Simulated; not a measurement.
# The complex V_F-Lu_Mg in MgF2 (P4_2/mnm) at charge +1, part 2 of 2

How does the lattice of MgF2 (P4_2/mnm) respond to V_F-Lu_Mg at charge +1, and which states lie at the filling edge? The model is a cell of 72 host atoms with 1 site emptied and Lu put on another atom's site.

Plane-wave PAW DFT, PBEsol; relaxation and single points of a defect supercell at fixed charge in a uniform background.

So far: The structure; Geometry, PBEsol.

## (3) Single point on the relaxed structure

Level of this step: plane-wave PAW DFT, PBEsol; single point of a charged defect supercell on the structure relaxed with PBEsol; PAW set soft_1.

Defect states can disperse in a cell of this size, so the energy is taken again at a 2×2×2 shifted mesh, on the relaxed structure. This run also reports how far each state near the gap is spread, and the spin density at the nuclei.

The sampling is now a 2×2×2 shifted mesh.

File qp1_M1.point/input.yaml:

```yaml
crystal:
  checkpoint: "../qp1_M1.relax.run"
  host: checkpoint
total_charge: 1
basis:
  ecutwfc: 420
  xc_grid: 2
hamiltonian:
  xc: pbesol
  pseudopotentials: { kind: paw, paw: { folder: soft_1 }, xc_functional: pbe }
kpoints:
  mp_grid: { grid: [2, 2, 2], shift: [0.5, 0.5, 0.5] }
magnetization:
  spin_polarized: true
  initial_magnetization: 1
  spin_locking: { lock_magnetization: hard }
scf:
  occupations: { method: fermi_dirac, width: 0.01 }
  max_iter: 80
output:
  forces: true
  eigenvalues: true
  charged_corrections:
    epsilon: [2.03, 2.03, 2.06]
    static_epsilon: [5.73, 5.73, 4.84]
    defect_position: [0.325866, 0.674134, 0.5]
  eigenstates: { localisation: true }
  populations: true
  efg: {}
checkpoint:
  read: "../qp1_M1.relax.run"
  write: "../qp1_M1.point.run"
  compress: false
  write_wavefunctions: false
  write_every: 100000
```

Command:

```sh
$ dft run input.yaml --threads 4 --pin off --max-ram 15073MiB --backend cpu --events-out ev --progress --plain --runs-dir out
```

Numbers of over 12 decimals in the logs are rounded to 6 here.

Output:

```text
[...]
crystal.checkpoint: the structure is that of <dir>, a `relax` run, at its step 7: its result, under pbesol at a charge of 1 e; 71 atoms read, 0 with a starting moment; crystal.structure_sha256 for this input is
Lu: projections on atomic orbitals take those of the free atom [Kr 4d10] 4f14 5s2 5p6 5d1 6s2, of charge +0.00 (hamiltonian.pseudopotentials.projection_atoms); the dataset's partial waves leave at most 4.6e-5 of an orbital's norm unspanned inside its sphere
Lu: output.efg is read without spin–orbit coupling, which moves field gradients at and beside such atoms by some per cent and up to a factor of two; PAW files take it under magnetization.noncollinear and magnetization.spin_orbit
[...]
Crystal: 71 atoms, lattice volume = 791.292 Å³
Basis set: ecut = 420 eV, 15483 PW (Γ), exchange–correlation on 128×128×128 points (8 copies of the dense FFT grid, shifted against one another)
Bands: 363, of which v1, the nominal top of the filled ones, is band 292 counted from 1 (291 counted from 0)
Symmetry: 1 space group operations
[...]
k-points: 4 of 8 (time reversal used)
[...]
Starting moments: Σ|m| = 1 μB on 71 of 71 sites; this step starts from the density that it was given
[...]
SCF iter   5: F=-96334.198138 eV  HF=-96334.198138 eV  |F-HF|=5.36e-9  |Δ(HF+E_count)|=   4.85e-9  Δρ=2.67e-7 (↑2.67e-7 ↓2.61e-7)  dr2=1.51e-9  dr2_m=5.04e-11  M=1.000 μB ∫|m|=1.022 μB  ethr=2.05e-12  ⟨swp⟩=3.5  Hψ=7866  notcnv=0
SCF 1 converged in 5 iterations: F = -96334.198138 eV  dr2 = 1.51e-9
[...]
SCF converged after 5 iterations
Magnetization: 1.0000 μB (292.0000 up, 291.0000 down)
Absolute magnetization: 1.0174 μB (∫|ρ↑−ρ↓|, with the PAW one-centre terms)
[...]
Per-site moments (μB) at R_I (Å): [(0.000244682, 0.819974), (2.1801445432888464e-5, 0.818871), (0.00025807, 0.819953), [... 68 left out ...]
Free energy (F): -96334.198138 eV
[...]
Internal energy: -96334.198138 eV  (E = F + TS)
E sigma→0 (E₀):  -96334.198138 eV
Fermi energy:    7.802987 (↑ 8.398205, ↓ 5.514693) eV
[...]
--- Forces (eV/Å), atoms counted from 1 ---
  atom   1  Mg     0.00022119    -0.00006806     0.00058318
  atom   2  Mg     0.00226308    -0.00251235    -0.00037516
  [... 19 atoms left out ...]
  atom  22  F      0.00016489    -0.00132676    -0.00355233
  [... 2 atoms left out ...]
  atom  25  Lu    -0.00190714     0.00355628     0.00328632
  [... 1 atom left out ...]
  atom  27  F     -0.00195256     0.00475792    -0.00306151
  atom  28  F     -0.00455865     0.00207589    -0.00206184
  atom  29  F     -0.00021271     0.00116124    -0.00098225
  [... 2 atoms left out ...]
  atom  32  F     -0.00201541     0.00286254     0.00162413
  atom  33  F      0.00052533    -0.00104562     0.00215647
  atom  34  F     -0.00326793     0.00224527     0.00229055
  [... 26 atoms left out ...]
  atom  61  Mg     0.00087138    -0.00065227    -0.00258606
  [... 5 atoms left out ...]
  atom  67  Mg     0.00220695    -0.00164727     0.00281548
  [... 4 atoms left out ...]
  max |Σ_I F_I| component: 3.51e-5 eV/Å
--- PAW observables at the nuclei: V_zz in 10²¹ V/m², potentials from the cell's mean, atoms counted from 1 ---
  [... 42 lines on atoms farther from the defect left out ...]
  atom  22  F  V_zz =    -5.541121   η = 0.3082   by run symmetry: allowed
            electrostatic potential = -735.880333 V   contact ρ = 3114.910670 e/Å³   contact ρ_s (e/Å³): all electrons +0.176571, valence +0.194371
  [... 4 lines on atoms farther from the defect left out ...]
  atom  25  Lu V_zz =   -22.600898   η = 0.2530   by run symmetry: allowed
[...]
atom  27  F  V_zz =    -4.215671   η = 0.6206   by run symmetry: allowed
[...]
atom  28  F  V_zz =    -4.212719   η = 0.6235   by run symmetry: allowed
[...]
atom  29  F  V_zz =    -4.810862   η = 0.4773   by run symmetry: allowed
[...]
atom  32  F  V_zz =    -4.217495   η = 0.6196   by run symmetry: allowed
[...]
atom  33  F  V_zz =    -5.540279   η = 0.3087   by run symmetry: allowed
[...]
atom  34  F  V_zz =    -4.213810   η = 0.6224   by run symmetry: allowed
[...]
atom  61  Mg V_zz =    +1.184022   η = 0.1524   by run symmetry: allowed
[...]
atom  67  Mg V_zz =    +1.182018   η = 0.1554   by run symmetry: allowed
[...]
F Makov-Payne    = n/a  (the rows are of the electrons' constant alone; dft place-levels tells what screens the charge)
[...]
--- Band table (eV; the first three rows and the last of 8) ---
[...]
[... further k-points left out ...]
--- Löwdin populations: 71 sites ---
  site symbol       q [e]    m [muB]
     0     Mg      8.3421     0.0004
     1     Mg      8.3423     0.0002
  [... 19 atoms left out ...]
    21      F      7.7683     0.0061
  [... 2 atoms left out ...]
    24     Lu     23.9896     0.4607
  [... 1 atom left out ...]
    26      F      7.5910    -0.0003
    27      F      7.5909    -0.0003
    28      F      7.6184     0.0328
  [... 2 atoms left out ...]
    31      F      7.5911    -0.0003
    32      F      7.7683     0.0061
    33      F      7.5909    -0.0003
  [... 26 atoms left out ...]
    60     Mg      8.4277     0.1103
  [... 5 atoms left out ...]
    66     Mg      8.4279     0.1105
  [... 4 atoms left out ...]
  spilling = 0.004361 (of n_electrons = 583.000000)
```

Wall time 3 min (4 threads of Arm Neoverse V2, shared host); peak memory 5.4 GiB; 11 min of CPU time.

Under PBEsol at a 2×2×2 shifted mesh the largest force component on this structure is 0.01 eV/Å.

From eigenstates.tsv, first k-point; energies on the run's zero. The participation number counts the atoms that a state is spread over, of 71; bands count from 0.

```
spin  band  energy (eV)  occupation  participation  largest share on  share
down   285        2.159        1.00           30.1              Lu25   0.08
down   286        2.175        1.00           19.8               F58   0.10
down   287        2.215        1.00           25.2               F40   0.09
down   288        2.225        1.00           26.2               F38   0.07
down   289        2.291        1.00           20.1               F58   0.10
down   290        2.444        1.00           34.6               F56   0.05
down   291        8.583        0.00            8.8              Lu25   0.25
down   292       10.219        0.00           16.9              Lu25   0.22
down   293       10.351        0.00            3.7              Lu25   0.50
down   294       10.470        0.00            2.8              Lu25   0.58
down   295       10.556        0.00            5.0              Lu25   0.44
  up   286        2.174        1.00           19.3               F58   0.10
  up   287        2.213        1.00           27.0               F40   0.08
  up   288        2.223        1.00           24.4               F38   0.08
  up   289        2.289        1.00           19.7               F56   0.10
  up   290        2.442        1.00           34.3               F56   0.05
  up   291        7.018        1.00            6.5              Lu25   0.30
  up   292        9.776        0.00            4.5              Lu25   0.45
  up   293        9.948        0.00            4.3              Lu25   0.47
  up   294       10.244        0.00            9.1              Lu25   0.31
  up   295       10.460        0.00            5.3              Lu25   0.42
  up   296       11.125        0.00           46.6              Lu25   0.07
```

Under PBEsol at the first k-point of a 2×2×2 shifted mesh, the highest filled state is spin up, spread over 6 of 71 atoms, and the lowest empty one, 1.57 eV above it, is spin down, spread over 9 of 71 atoms.

Löwdin populations of the atoms near the centre, and their excess over far atoms of the same element, which can also hold differences between inequivalent host sites (the log counts sites from 0):

```
atom  distance from the centre (Å)  electrons  excess
Lu25                          0.86     23.990       -
 F27                          2.32      7.591  -0.184
 F32                          2.33      7.591  -0.183
 F28                          2.33      7.591  -0.184
 F34                          2.33      7.591  -0.184
Mg61                          2.84      8.428   0.086
Mg67                          2.84      8.428   0.086
 F29                          3.01      7.618  -0.156
```

The largest moments in the atoms' spheres: Lu25 0.04, F47 0.01, F29 0.01, Mg67 0.01, Mg61 0.01, F15 0.01 μB.

Isotropic hyperfine couplings from the contact spin densities (Fermi contact term with core polarisation, no dipolar part), the largest:

```
atom  isotope  distance from the centre (Å)  contact spin density (e/Å³)  A (MHz)
Lu25    175Lu                          0.86                         22.1   1672.3
 F47      19F                          3.55                        0.429    267.2
 F29      19F                          3.01                        0.350    218.3
 F15      19F                          3.38                        0.255    159.3
  F9      19F                          3.38                        0.255    159.2
 F70      19F                          3.38                        0.255    159.0
 F64      19F                          3.38                        0.255    159.0
 F33      19F                          3.21                        0.177    110.3
 F22      19F                          3.21                        0.177    110.1
 F27      19F                          2.32                        0.115     71.6
```

From the caveats of place-levels on the PBEsol run of this state at a 2×2×2 shifted mesh, each cut to its opening words:

- charge +1 (1 μB): its displacements don't fall off away from the defect: farther atoms stand 0.018 Å off the host's places
- charge +1 (1 μB): flagged: stability check not made

## (4) What came out

```
charge                                                                 : +1
total moment                                                           : 1.00 μB, locked in the input
energy gained in the first finished relaxation of this state as set up : 1.50 eV, from the randomly displaced start
largest displacement from the ideal sites                              : 0.14 Å
atoms nearest to the centre                                            : Lu 0.86, F 2.32, F 2.33, F 2.33, F 2.33, Mg 2.84, Mg 2.84 Å
correction by place-levels, image charge and alignment (PBEsol)        : 0.66 eV
highest filled state at the first k-point                              : spin up, spread over 6 of 71 atoms
lowest empty state at the first k-point                                : 1.57 eV above it, spin down, spread over 9 of 71 atoms
largest contact hyperfine coupling                                     : 1672 MHz (175Lu, Lu25)
```

In words: At charge +1 the cell relaxes by 1.50 eV from its start (a figure that depends in part on that start) in its first finished relaxation; after the last one (PBEsol) atoms stand up to 0.14 Å from the ideal sites; at the first k-point the highest filled state is spread over 6 of 71 atoms and the lowest empty one lies 1.57 eV above it. place-levels (PBEsol) holds charge +1 at 1 μB, and puts (+2/+1) at 3.91 eV and (+1/0) at 5.19 eV above the valence top, with a gap of 6.89 eV. The energy fell by 1.498 eV from the randomly displaced start; against the sites as typed, Lu25 ends farthest off, by 0.14 Å, once the mean shift is taken out. Against a neutral run at the same places, place-levels reads the difference in charge as narrow (1.52 Å where it is widest against the cell, wide from 1.61 Å); the carrier so read can be that of either run. What this leaves open: PBEsol makes the gap too small and tends to spread out bound carriers; spin–orbit coupling, which can matter with heavy atoms, is left out.

[Logs are printed without paths, hosts, clocks, repeated set-up lines and the standing remarks that a program may print on its own settings, such as how far it seeks lower states.]

[Hosts, paths, dates, database ids (printed as entryN), source tags and the programs' standing remarks are cut or masked in the printed files.]

[A defect's name tells the site on which it was built; relaxed atoms can leave that site.]

[For some hosts the program warned that the k-mesh of the response run may be too coarse for force constants and the static dielectric constant; such warnings are not shown here.]
